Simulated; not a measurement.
# The interstitial Cu_i (void) in ZnO (P6_3mc) at charge 0

How does the lattice of ZnO (P6_3mc) respond to Cu_i (void) at charge 0, and which states lie at the filling edge? The model is a cell of 72 host atoms with 1 Cu put in.

Calculated with an electronic-structure code; plane-wave PAW DFT, r2SCAN; relaxation and single points of a defect supercell.

### Step 1. Starting point

The cell holds 73 atoms: 36 Zn, 36 O and 1 Cu. Cell: a = 9.705 Å, b = 9.705 Å, c = 10.424 Å, α = 90.0°, β = 90.0°, γ = 120.0°. It derives from ZnO (space group P6_3mc). Nearest the centre at fractional (0.667, 0.667, 0.095): Cu73 at 0.00 Å, O68 at 2.11 Å, O60 at 2.11 Å, Zn66 at 2.11 Å, O36 at 2.11 Å, Zn58 at 2.11 Å, Zn34 at 2.11 Å, Zn65 at 2.47 Å.

Structure file:

```xyz
73
Lattice="9.7047 0.0000 0.0000 -4.8523 8.4045 0.0000 0.0000 0.0000 10.4244" Properties=species:S:1:pos:R:3 pbc="T T T"
Zn    1.6174    0.9338    2.6083
Zn    0.0000    1.8677    0.0022
O     1.6174    0.9338    4.5862
O     0.0000    1.8677    1.9801
Zn    1.6174    0.9338    7.8205
Zn    0.0000    1.8677    5.2144
O     1.6174    0.9338    9.7984
O     0.0000    1.8677    7.1923
Zn    0.0000    3.7353    2.6083
Zn   -1.6174    4.6692    0.0022
O     0.0000    3.7353    4.5862
O    -1.6174    4.6692    1.9801
Zn    0.0000    3.7353    7.8205
Zn   -1.6174    4.6692    5.2144
O     0.0000    3.7353    9.7984
O    -1.6174    4.6692    7.1923
Zn   -1.6174    6.5368    2.6083
Zn   -3.2349    7.4707    0.0022
O    -1.6174    6.5368    4.5862
O    -3.2349    7.4707    1.9801
Zn   -1.6174    6.5368    7.8205
Zn   -3.2349    7.4707    5.2144
O    -1.6174    6.5368    9.7984
O    -3.2349    7.4707    7.1923
Zn    4.8523    0.9338    2.6083
Zn    3.2349    1.8677    0.0022
O     4.8523    0.9338    4.5862
O     3.2349    1.8677    1.9801
Zn    4.8523    0.9338    7.8205
Zn    3.2349    1.8677    5.2144
O     4.8523    0.9338    9.7984
O     3.2349    1.8677    7.1923
Zn    3.2349    3.7353    2.6083
Zn    1.6174    4.6692    0.0022
O     3.2349    3.7353    4.5862
O     1.6174    4.6692    1.9801
Zn    3.2349    3.7353    7.8205
Zn    1.6174    4.6692    5.2144
O     3.2349    3.7353    9.7984
O     1.6174    4.6692    7.1923
Zn    1.6174    6.5368    2.6083
Zn    0.0000    7.4707    0.0022
O     1.6174    6.5368    4.5862
O     0.0000    7.4707    1.9801
Zn    1.6174    6.5368    7.8205
Zn    0.0000    7.4707    5.2144
O     1.6174    6.5368    9.7984
O     0.0000    7.4707    7.1923
Zn    8.0872    0.9338    2.6083
Zn    6.4698    1.8677    0.0022
O     8.0872    0.9338    4.5862
O     6.4698    1.8677    1.9801
Zn    8.0872    0.9338    7.8205
Zn    6.4698    1.8677    5.2144
O     8.0872    0.9338    9.7984
O     6.4698    1.8677    7.1923
Zn    6.4698    3.7353    2.6083
Zn    4.8523    4.6692    0.0022
O     6.4698    3.7353    4.5862
O     4.8523    4.6692    1.9801
Zn    6.4698    3.7353    7.8205
Zn    4.8523    4.6692    5.2144
O     6.4698    3.7353    9.7984
O     4.8523    4.6692    7.1923
Zn    4.8523    6.5368    2.6083
Zn    3.2349    7.4707    0.0022
O     4.8523    6.5368    4.5862
O     3.2349    7.4707    1.9801
Zn    4.8523    6.5368    7.8205
Zn    3.2349    7.4707    5.2144
O     4.8523    6.5368    9.7984
O     3.2349    7.4707    7.1923
Cu    3.2349    5.6030    0.9911
```

Screening for the image-charge correction: ε∞ = (5.30, 5.30, 5.34), ε0 = (10.07, 10.07, 10.93), from a response run on this crystal (DFPT, PBEsol) at that run's own cell.

The cell's shortest repeat is 9.7 Å.

The run is spin-polarised, with the moment locked to 1 μB.

### Step 2. Relaxing the atoms, r2SCAN

Random displacements of about 0.05 Å break the site symmetry at the start, so that the relaxation can reach a distorted minimum if there is one. Forces are taken at one point at (¼, ¼, ¼). The electron count is odd, so at least one spin is unpaired; this run locks the moment at 1 μB.

File q0_M1.relax/input.yaml:

```yaml
crystal:
  lattice:
    - [3.23489549, 0.0, 0.0]
    - [-1.61744775, 2.80150168, 0.0]
    - [0.0, 0.0, 5.2122085]
  atoms:
    - { symbol: Zn, position: [0.66666667, 0.33333333, 0.50041752] }
    - { symbol: Zn, position: [0.33333333, 0.66666667, 0.00041752] }
    - { symbol: O, position: [0.66666667, 0.33333333, 0.87989248] }
    - { symbol: O, position: [0.33333333, 0.66666667, 0.37989248] }
  supercell: [3, 3, 2]
  defects:
    - { interstitial: { symbol: Cu, position: [0.666667, 0.666667, 0.095078] } }
basis:
  ecutwfc: 500
  xc_grid: 2
hamiltonian:
  xc: r2scan
  pseudopotentials: { kind: paw, paw: { folder: soft_1 } }
kpoints:
  mp_grid: { grid: [1, 1, 1], shift: [0.25, 0.25, 0.25] }
magnetization:
  spin_polarized: true
  initial_magnetization: 1
  spin_locking: { lock_magnetization: hard }
scf:
  occupations: { method: fixed }
  max_iter: 80
output:
  forces: true
  charged_corrections: { epsilon: [5.3, 5.3, 5.34], static_epsilon: [10.07, 10.07, 10.93] }
relax:
  f_tol: 0.02
  max_steps: 80
  random_displacement: { amplitude: 0.05, seed: 5908 }
checkpoint:
  write: "../q0_M1.relax.run"
  compress: false
  write_wavefunctions: true
  write_every: 100000
```

On the command line:

```
$ dft run input.yaml --threads 4 --pin off --max-ram 15073MiB --backend cpu --events-out ev --progress --plain --runs-dir out
```

Numbers of over 12 decimals in the logs are rounded to 6 here.

What it wrote:

```text
[... repeated set-up lines and file paths are left out, and long positions are rounded to six places ...]
Warning: This run holds its total moment fixed (magnetization.spin_locking.lock_magnetization: hard) and mixes its density by anderson or broyden (scf.mixing.algorithm, typed or taken by auto). [...]
Engine: dft, aarch64-unknown-linux-gnu
Pseudopotentials: kind: paw
Pseudopotential: Zn, paw, valence charge 12, recommended cutoff 500 eV (meta_gga), soft_1/Zn.paw
Pseudopotential: O, paw, valence charge 6, recommended cutoff 500 eV (meta_gga), soft_1/O.paw
Pseudopotential: Cu, paw, valence charge 19, recommended cutoff 500 eV (meta_gga), soft_1/Cu.paw
Functional definition: r2SCAN
  parameter k0 = 0.174
  parameter k1 = 0.065
  parameter a1 = 4.9479
  exchange = r2scan_x(k0 = k0, k1 = k1, a1 = a1)
  correlation = r2scan_c
Crystal: 73 atoms, lattice volume = 850.248 Å³
Basis set: ecut = 500 eV, 21561 PW (Γ), exchange–correlation on 144×144×160 points (8 copies of the dense FFT grid, shifted against one another)
Bands: 407, of which v1, the nominal top of the filled ones, is band 334 counted from 1 (333 counted from 0)
Symmetry: 1 space group operations
k-points: 1
Non-local potential: Zn, projectors of the file, l = 0: 2, l = 1: 2, l = 2: 3, l = 3: 1
Non-local potential: O, projectors of the file, l = 0: 2, l = 1: 2, l = 2: 1
Non-local potential: Cu, projectors of the file, l = 0: 3, l = 1: 2, l = 2: 3, l = 3: 1
PAW form: soft (Blöchl's): semilocal exchange-correlation on the pseudo side does not see the compensation charge
PAW frozen core: Zn, regenerated for the run's functional (the file was generated under x = pbe(κ = 0.804, μ = 0.219515), c = pbe(β = 0.066725))
PAW frozen core: O, regenerated for the run's functional (the file was generated under x = pbe(κ = 0.804, μ = 0.219515), c = pbe(β = 0.066725))
PAW frozen core: Cu, regenerated for the run's functional (the file was generated under x = pbe(κ = 0.804, μ = 0.219515), c = pbe(β = 0.066725))
PAW one-centre angular grid: Zn, 590 points (default); XC on 160 Gauss nodes
PAW one-centre angular grid: O, 302 points (default); XC on 160 Gauss nodes
PAW one-centre angular grid: Cu, 590 points (default); XC on 160 Gauss nodes
Initial density: superposition of atomic densities (chi_scale 0.1, normalization cell, long waves kept (reshape's long-wave potential 0.30 eV rms))
Starting moments: Σ|m| = 1 μB on 73 of 73 sites
Initial wavefunctions: pseudopotential atomic-orbital guess
Functional: x = r2scan, c = r2scan; τ floored in thin density (d = 2e-4 eV/Å³)
SCF iter   1: F=—  HF=-146861.455548 eV  |F-HF|=—  |Δ(HF+E_count)|=         —  Δρ=6.34e-2 (↑6.13e-2 ↓6.34e-2)  dr2=7.32e1  dr2_τ=3.77e-1  dr2_m=4.97e-2  M=1.000 μB ∫|m|=1.009 μB  β_m=1.20  ethr=3.10e-3  ⟨swp⟩=5.0  Hψ=2974  notcnv=0  defer=142
preconditioner: auto → Resta (q_TF=auto, 2.620 Å⁻¹)  ε∞=5.8  [insulator: Δε(μ)=0.973 eV  Ē_g=14.867 eV  n_scr=242 (ndim 8)  ℏωp=32.7 eV  f_vac=0.000  ε∞_Penn≈5.8]
spin=Collinear: Resta preconditioning applied to the charge; magnetization (m = ρ↑ − ρ↓) channel mixes plain (no charge-response kernel on spin).
SCF iter   2: F=—  HF=-146845.850177 eV  |F-HF|=—  |Δ(HF+E_count)|=    1.56e1  Δρ=3.27e-2 (↑3.27e-2 ↓3.26e-2)  dr2=2.34e1  dr2_τ=8.99e-2  dr2_m=4.34e-3  M=1.000 μB ∫|m|=1.066 μB  β_m=1.20  ethr=3.10e-3  ⟨swp⟩=2.0  Hψ=1564  notcnv=0  defer=137  κ⁻¹=1.0e0(r=1)
SCF iter   3: F=—  HF=-146843.070331 eV  |F-HF|=—  |Δ(HF+E_count)|=    2.78e0  Δρ=9.17e-3 (↑8.87e-3 ↓9.17e-3)  dr2=2.95e0  dr2_τ=1.70e-2  dr2_m=4.80e-3  M=1.000 μB ∫|m|=1.087 μB  β_m=1.20  ethr=3.10e-3  ⟨swp⟩=2.0  Hψ=1277  notcnv=0  defer=141  κ⁻¹=2.1e-2(r=2)
SCF iter   4: F=—  HF=-146842.635487 eV  |F-HF|=—  |Δ(HF+E_count)|=   4.35e-1  Δρ=4.64e-3 (↑4.64e-3 ↓4.62e-3)  dr2=5.36e-1  dr2_τ=6.55e-3  dr2_m=3.09e-3  M=1.000 μB ∫|m|=1.058 μB  β_m=1.20  ethr=4.42e-4  ⟨swp⟩=2.0  Hψ=1268  notcnv=0  defer=143  κ⁻¹=1.0e-2(r=3)
SCF iter   5: F=—  HF=-146842.993564 eV  |F-HF|=—  |Δ(HF+E_count)|=   3.58e-1  Δρ=3.82e-3 (↑3.82e-3 ↓3.75e-3)  dr2=2.11e-1  dr2_τ=1.75e-3  dr2_m=1.70e-4  M=1.000 μB ∫|m|=1.055 μB  β_m=1.20  ethr=8.04e-5  ⟨swp⟩=2.0  Hψ=1483  notcnv=0  defer=143  κ⁻¹=1.0e-3(r=4)
SCF iter   6: F=—  HF=-146843.106454 eV  |F-HF|=—  |Δ(HF+E_count)|=   1.13e-1  Δρ=1.71e-3 (↑1.60e-3 ↓1.71e-3)  dr2=4.82e-2  dr2_τ=3.74e-4  dr2_m=6.88e-4  M=1.000 μB ∫|m|=1.058 μB  β_m=1.20  ethr=3.17e-5  ⟨swp⟩=2.5  Hψ=1307  notcnv=0  defer=143  κ⁻¹=6.3e-4(r=5)
SCF iter   7: F=—  HF=-146843.082760 eV  |F-HF|=—  |Δ(HF+E_count)|=   2.37e-2  Δρ=5.35e-4 (↑5.35e-4 ↓5.13e-4)  dr2=4.78e-3  dr2_τ=5.04e-5  dr2_m=3.49e-5  M=1.000 μB ∫|m|=1.058 μB  β_m=1.20  ethr=7.22e-6  ⟨swp⟩=2.5  Hψ=1269  notcnv=0  defer=143  κ⁻¹=6.7e-5(r=6)
SCF iter   8: F=—  HF=-146843.085226 eV  |F-HF|=—  |Δ(HF+E_count)|=   2.47e-3  Δρ=4.04e-4 (↑3.92e-4 ↓4.04e-4)  dr2=1.91e-3  dr2_τ=2.04e-5  dr2_m=6.49e-6  M=1.000 μB ∫|m|=1.058 μB  β_m=1.20  ethr=7.16e-7  ⟨swp⟩=2.0  Hψ=1306  notcnv=0  defer=143  κ⁻¹=1.1e-5(r=7)
SCF iter   9: F=—  HF=-146843.096137 eV  |F-HF|=—  |Δ(HF+E_count)|=   1.09e-2  Δρ=3.32e-4 (↑3.32e-4 ↓3.18e-4)  dr2=1.83e-3  dr2_τ=7.74e-6  dr2_m=1.59e-6  M=1.000 μB ∫|m|=1.058 μB  β_m=1.20  ethr=2.87e-7  ⟨swp⟩=3.0  Hψ=1358  notcnv=0  defer=143  κ⁻¹=1.5e-6(r=8)
SCF iter  10: F=—  HF=-146843.095686 eV  |F-HF|=—  |Δ(HF+E_count)|=   4.51e-4  Δρ=1.73e-4 (↑1.73e-4 ↓1.65e-4)  dr2=5.77e-4  dr2_τ=3.01e-6  dr2_m=5.52e-7  M=1.000 μB ∫|m|=1.058 μB  β_m=1.20  ethr=2.75e-7  ⟨swp⟩=2.0  Hψ=1263  notcnv=0  defer=143  κ⁻¹=2.1e-6(r=8)
SCF iter  11: F=—  HF=-146843.095175 eV  |F-HF|=—  |Δ(HF+E_count)|=   5.11e-4  Δρ=5.66e-5 (↑5.66e-5 ↓5.48e-5)  dr2=7.19e-5  dr2_τ=6.19e-7  dr2_m=2.94e-7  M=1.000 μB ∫|m|=1.058 μB  β_m=1.20  ethr=8.65e-8  ⟨swp⟩=2.0  Hψ=1343  notcnv=0  defer=143  κ⁻¹=3.4e-6(r=8)
SCF iter  12: F=—  HF=-146843.095159 eV  |F-HF|=—  |Δ(HF+E_count)|=   1.61e-5  Δρ=2.26e-5 (↑2.26e-5 ↓2.21e-5)  dr2=9.85e-6  dr2_τ=6.59e-8  dr2_m=1.63e-7  M=1.000 μB ∫|m|=1.058 μB  β_m=1.20  ethr=1.50e-9  ⟨swp⟩=3.0  Hψ=2844  notcnv=0  κ⁻¹=7.0e-6(r=8)
SCF iter  13: F=-146843.095161 eV  HF=-146843.095161 eV  |F-HF|=3.02e-7  |Δ(HF+E_count)|=   1.50e-6  Δρ=1.62e-5 (↑1.57e-5 ↓1.62e-5)  dr2=5.32e-6  dr2_τ=1.95e-8  dr2_m=9.44e-9  M=1.000 μB ∫|m|=1.058 μB  ethr=1.48e-9  ⟨swp⟩=3.0  Hψ=2156  notcnv=0
SCF 1 converged in 13 iterations: F = -146843.095161 eV  dr2 = 5.32e-6
  greatest PAW one-centre occupation: 1.002 electrons in one spin orbital (limit 2), on the Cu atom at site 72 (counted from 0), in its partial waves of l = 0
[...]
SCF iter   2: F=—  HF=-146845.412147 eV  |F-HF|=—  |Δ(HF+E_count)|=   4.11e-2  Δρ=4.42e-4 (↑4.42e-4 ↓4.40e-4)  dr2=2.58e-3  dr2_τ=2.36e-5  dr2_m=2.54e-6  M=1.000 μB ∫|m|=1.049 μB  β_m=1.20  ethr=1.75e-6  ⟨swp⟩=3.0  Hψ=1577  notcnv=0  defer=143  κ⁻¹=1.0e0(r=1)
SCF iter   3: F=—  HF=-146845.412482 eV  |F-HF|=—  |Δ(HF+E_count)|=   3.35e-4  Δρ=2.91e-4 (↑2.89e-4 ↓2.91e-4)  dr2=1.19e-3  dr2_τ=9.65e-6  dr2_m=7.00e-7  M=1.000 μB ∫|m|=1.049 μB  β_m=1.20  ethr=3.87e-7  ⟨swp⟩=2.0  Hψ=1345  notcnv=0  defer=143  κ⁻¹=1.3e-2(r=2)
SCF iter   4: F=—  HF=-146845.412577 eV  |F-HF|=—  |Δ(HF+E_count)|=   9.51e-5  Δρ=5.49e-5 (↑5.25e-5 ↓5.49e-5)  dr2=6.41e-5  dr2_τ=6.31e-7  dr2_m=1.48e-6  M=1.000 μB ∫|m|=1.049 μB  β_m=1.20  ethr=1.78e-7  ⟨swp⟩=2.0  Hψ=1348  notcnv=0  defer=141  κ⁻¹=2.1e-3(r=3)
SCF iter   5: F=—  HF=-146845.413293 eV  |F-HF|=—  |Δ(HF+E_count)|=   7.16e-4  Δρ=2.58e-5 (↑2.48e-5 ↓2.58e-5)  dr2=2.31e-5  dr2_τ=1.11e-7  dr2_m=3.40e-8  M=1.000 μB ∫|m|=1.049 μB  β_m=1.20  ethr=9.62e-9  ⟨swp⟩=2.0  Hψ=1345  notcnv=0  defer=136  κ⁻¹=2.5e-4(r=4)
SCF iter   6: F=—  HF=-146845.413300 eV  |F-HF|=—  |Δ(HF+E_count)|=   6.89e-6  Δρ=1.44e-5 (↑1.37e-5 ↓1.44e-5)  dr2=8.49e-6  dr2_τ=3.08e-8  dr2_m=1.67e-8  M=1.000 μB ∫|m|=1.049 μB  β_m=1.20  ethr=3.47e-9  ⟨swp⟩=2.0  Hψ=1343  notcnv=0  defer=136  κ⁻¹=5.8e-5(r=5)
SCF iter   7: F=—  HF=-146845.413300 eV  |F-HF|=—  |Δ(HF+E_count)|=   4.01e-7  Δρ=6.48e-6 (↑5.66e-6 ↓6.48e-6)  dr2=1.45e-6  dr2_τ=9.70e-9  dr2_m=1.44e-8  M=1.000 μB ∫|m|=1.049 μB  β_m=1.20  ethr=1.27e-9  ⟨swp⟩=2.0  Hψ=1345  notcnv=0  defer=136  κ⁻¹=2.2e-5(r=6)
SCF iter   8: F=—  HF=-146845.413300 eV  |F-HF|=—  |Δ(HF+E_count)|=   4.08e-7  Δρ=4.10e-6 (↑3.97e-6 ↓4.10e-6)  dr2=1.76e-7  dr2_τ=1.91e-9  dr2_m=1.85e-9  M=1.000 μB ∫|m|=1.049 μB  β_m=1.20  ethr=2.17e-10  ⟨swp⟩=2.5  Hψ=1314  notcnv=0  defer=136  κ⁻¹=1.7e-6(r=7)
SCF iter   9: F=—  HF=-146845.413300 eV  |F-HF|=—  |Δ(HF+E_count)|=   4.21e-7  Δρ=2.70e-6 (↑2.70e-6 ↓2.63e-6)  dr2=9.26e-8  dr2_τ=5.87e-10  dr2_m=3.74e-10  M=1.000 μB ∫|m|=1.049 μB  β_m=1.20  ethr=1.50e-11  ⟨swp⟩=4.0  Hψ=2165  notcnv=0  κ⁻¹=7.5e-7(r=8)
SCF iter  10: F=-146845.413300 eV  HF=-146845.413300 eV  |F-HF|=3.49e-10  |Δ(HF+E_count)|=   1.90e-7  Δρ=1.74e-6 (↑1.47e-6 ↓1.74e-6)  dr2=5.14e-8  dr2_τ=1.48e-10  dr2_m=3.62e-10  M=1.000 μB ∫|m|=1.049 μB  ethr=1.39e-11  ⟨swp⟩=4.0  Hψ=2164  notcnv=0
SCF 5 converged in 10 iterations: F = -146845.413300 eV  dr2 = 5.14e-8
relax step   5: F+E_penalty+E_count = -146845.41330045 eV  Δ(F+E_penalty+E_count) = -2.195e-3 eV  max|allowed force component| = 1.005e-2 eV/Å  Δτ_max = 0.0361 Å  (10 SCF iters, accepted)
NSCF: frozen V_eff on 1 k-points
the band table was solved once a step of the walk had ended and its energy, with any forces and stress, was formed, with the checks that follow a solve (3036 applications of the Hamiltonian). They found nothing against the state; [...]
iter 1 solved again at ethr=7.72e-12 eV; its pass at ethr=3.10e-3 eV (dr2=5.15e-8 eV) is discarded
SCF iter   1: F=—  HF=-146845.413300 eV  |F-HF|=—  |Δ(HF+E_count)|=         —  Δρ=1.74e-6 (↑1.47e-6 ↓1.74e-6)  dr2=5.14e-8  dr2_τ=1.49e-10  dr2_m=3.62e-10  M=1.000 μB ∫|m|=1.049 μB  β_m=1.20  ethr=7.72e-12  ⟨swp⟩=1.5  Hψ=2267  notcnv=0
SCF iter   2: F=-146845.413300 eV  HF=-146845.413300 eV  |F-HF|=1.75e-9  |Δ(HF+E_count)|=   6.84e-9  Δρ=1.13e-6 (↑1.13e-6 ↓1.08e-6)  dr2=2.73e-8  dr2_τ=6.87e-11  dr2_m=1.74e-11  M=1.000 μB ∫|m|=1.049 μB  ethr=7.71e-12  ⟨swp⟩=2.5  Hψ=1490  notcnv=0
SCF 6 converged in 2 iterations: F = -146845.413300 eV  dr2 = 2.73e-8
NSCF: frozen V_eff on 1 k-points
the band table was solved once a step of the walk had ended and its energy, with any forces and stress, was formed, with the checks that follow a solve (2284 applications of the Hamiltonian). They found nothing against the state; [...]
SCF converged after 2 iterations
Stability not checked: this state was not tested for a lower state beside it, because the mixer in use, unlike msr1, does not test its closes by its own steps (another_mixer; see scf.mixing.algorithm and scf.lower_state_search)
Magnetization: 1.0000 μB (334.0000 up, 333.0000 down)
Absolute magnetization: 1.0711 μB (∫|ρ↑−ρ↓|, with the PAW one-centre terms)
Spin contamination: 0.0003 ħ² per cell (⟨S²⟩ above its minimum at these occupations)
Per-site moments (μB) at R_I (Å): [(0.00137891, 0.809519), (0.00115127, 0.809062), (0.010023, 0.811220), [... 70 left out ...]
Free energy (F): -146845.413300 eV
Harris-Foulkes:  -146845.413300 eV  (|F-HF|=1.75e-9)
Internal energy: -146845.413300 eV  (E = F + TS)
E sigma→0 (E₀):  -146845.413300 eV
Fermi energy:    9.633277 (↑ 9.633277, ↓ 7.753808) eV
--- Per-component energies (eV) ---
  E_band       = 496.596828
  E_kinetic    = 11614.371729
  E_local      = -86238.447038  (includes V_loc(G=0)·N_el)
  E_nonlocal   = 32726.330787
  E_hartree    = 32958.758670
  E_xc         = -5111.581492
  E_vxc        = -5582.128857  (∫ρ·V_xc dr)
  E_paw        = -76847.108139  (= ΣΔE_a)
  E_vpaw       = -18269.714423  (= ΣTr[D̂ρ^β])
  E_aug_tail   = 0.012179  (compensation charges beyond the density's cutoff)
  E_vtau       = 328.641074  (kinetic-family band-sum trace: ∫τ·v_τ [+ j·A + Jᵃ·Aᵃ] dr)
  E_ewald      = -55939.724803
  E_core_change = -8.025194  (= ΣΔE_core)
  E_smearing   = -0.000000  (= −TS)
  E_closure    = -0.000000  (closes the sum)
  Σ components = -146845.413300   (vs F -146845.413300, Δ=0.00e0)
--- Forces (eV/Å), atoms counted from 1 ---
  atom   1  Zn     0.00111240    -0.00052232    -0.00245459
  atom   2  Zn     0.00117371    -0.00081505     0.00003109
  [... 30 atoms left out ...]
  atom  33  Zn    -0.00369206     0.00804776     0.00095817
  atom  34  Zn    -0.00496394    -0.00599983    -0.00203681
  [... 1 atom left out ...]
  atom  36  O     -0.00241008    -0.00018554     0.00018489
  [... 4 atoms left out ...]
  atom  41  Zn     0.00482407    -0.00326785     0.00617305
  [... 16 atoms left out ...]
  atom  58  Zn     0.00282714    -0.00029009    -0.00144389
  [... 1 atom left out ...]
  atom  60  O     -0.00135786     0.00192772    -0.00220432
  [... 4 atoms left out ...]
  atom  65  Zn    -0.01006101    -0.00537831    -0.00118179
  atom  66  Zn     0.00030744     0.00518940    -0.00152530
  [... 1 atom left out ...]
  atom  68  O      0.00120931    -0.00025574    -0.00176511
  [... 4 atoms left out ...]
  atom  73  Cu     0.00919227    -0.00036972     0.00807966
  max |Σ_I F_I| component: 1.31e-2 eV/Å
--- Band table (eV) ---
  k-point 0 ↑: bands = ["-106.7937", "-62.8080", "-62.6216", "-62.6182", [... 399 left out ...] "18.0133", "18.0344", "18.0604", "18.1986"]
  k-point 0 ↓: bands = ["-106.7844", "-62.7762", "-62.6233", "-62.6187", [... 399 left out ...] "18.0459", "18.0638", "18.0900", "18.2332"]
--- Relaxed structure (5 steps of the walk, 5 accepted, 0 SCFs on fresh bases) ---
  F+E_penalty+E_count = -146845.41330045 eV   max|allowed force component| = 1.005e-2 eV/Å
  atoms:
    - { symbol: Zn, position: [0.222071, 0.111683, 0.250224] }
    - { symbol: Zn, position: [0.111648, 0.222108, 0.000109] }
    [... 30 atoms left out ...]
    - { symbol: Zn, position: [0.548306, 0.428805, 0.260182] }
    - { symbol: Zn, position: [0.435793, 0.551517, -0.011000] }
    [... 1 atom left out ...]
    - { symbol: O, position: [0.439249, 0.552972, 0.190683] }
    [... 4 atoms left out ...]
    - { symbol: Zn, position: [0.548072, 0.786070, 0.260062] }
    [... 16 atoms left out ...]
    - { symbol: Zn, position: [0.782215, 0.551066, -0.010755] }
    [... 1 atom left out ...]
    - { symbol: O, position: [0.780775, 0.553331, 0.190799] }
    [... 4 atoms left out ...]
    - { symbol: Zn, position: [0.904935, 0.785684, 0.260148] }
    - { symbol: Zn, position: [0.782187, 0.898146, -0.010757] }
    [... 1 atom left out ...]
    - { symbol: O, position: [0.781004, 0.894679, 0.190687] }
    [... 4 atoms left out ...]
    - { symbol: Cu, position: [0.666313, 0.666756, 0.128520] }
```

Wall time 7 min (4 threads of Arm Neoverse V2, shared host); peak memory 5.2 GiB.

Step by step:

```tsv
step	energy less that of the first step (eV)	largest force component (eV/Å)
1	0.0000	3.4073
2	-1.3843	1.8628
3	-2.2923	0.3418
4	-2.3159	0.0520
5	-2.3181	0.0100
```

The atoms that moved most (Å, from the sites as typed, ahead of the random displacement, the mean shift of all atoms taken out):

```tsv
atom	dx	dy	dz	length
Cu73	-0.005	0.000	0.347	0.347
Zn65	0.116	0.065	0.102	0.168
Zn33	0.004	-0.133	0.102	0.167
Zn41	-0.114	0.069	0.101	0.167
Zn34	-0.066	-0.035	-0.119	0.140
Zn66	-0.003	0.077	-0.116	0.139
Zn58	0.064	-0.039	-0.116	0.138
O55	0.001	0.044	-0.036	0.056
```

The largest force component ends at 0.0100 eV/Å, within the tolerance of 0.02 eV/Å. The energy fell by 2.32 eV, counted from the randomly displaced start.

Neighbours of Cu73 at the end:

```tsv
atom	distance (Å)
O36	2.015
O68	2.022
O60	2.022
Zn41	2.422
Zn34	2.423
Zn33	2.426
Zn66	2.427
Zn58	2.428
Zn65	2.430
```

(Part 1 of 2 ends here.)

[Logs are printed without paths, hosts, clocks, repeated set-up lines and the standing remarks that a program may print on its own settings, such as how far it seeks lower states.]

[Hosts, paths, dates, database ids (printed as entryN), source tags and the programs' standing remarks are cut or masked in the printed files.]

[A defect's name tells the site on which it was built; relaxed atoms can leave that site.]

[For some hosts the program warned that the k-mesh of the response run may be too coarse for force constants and the static dielectric constant; such warnings are not shown here.]
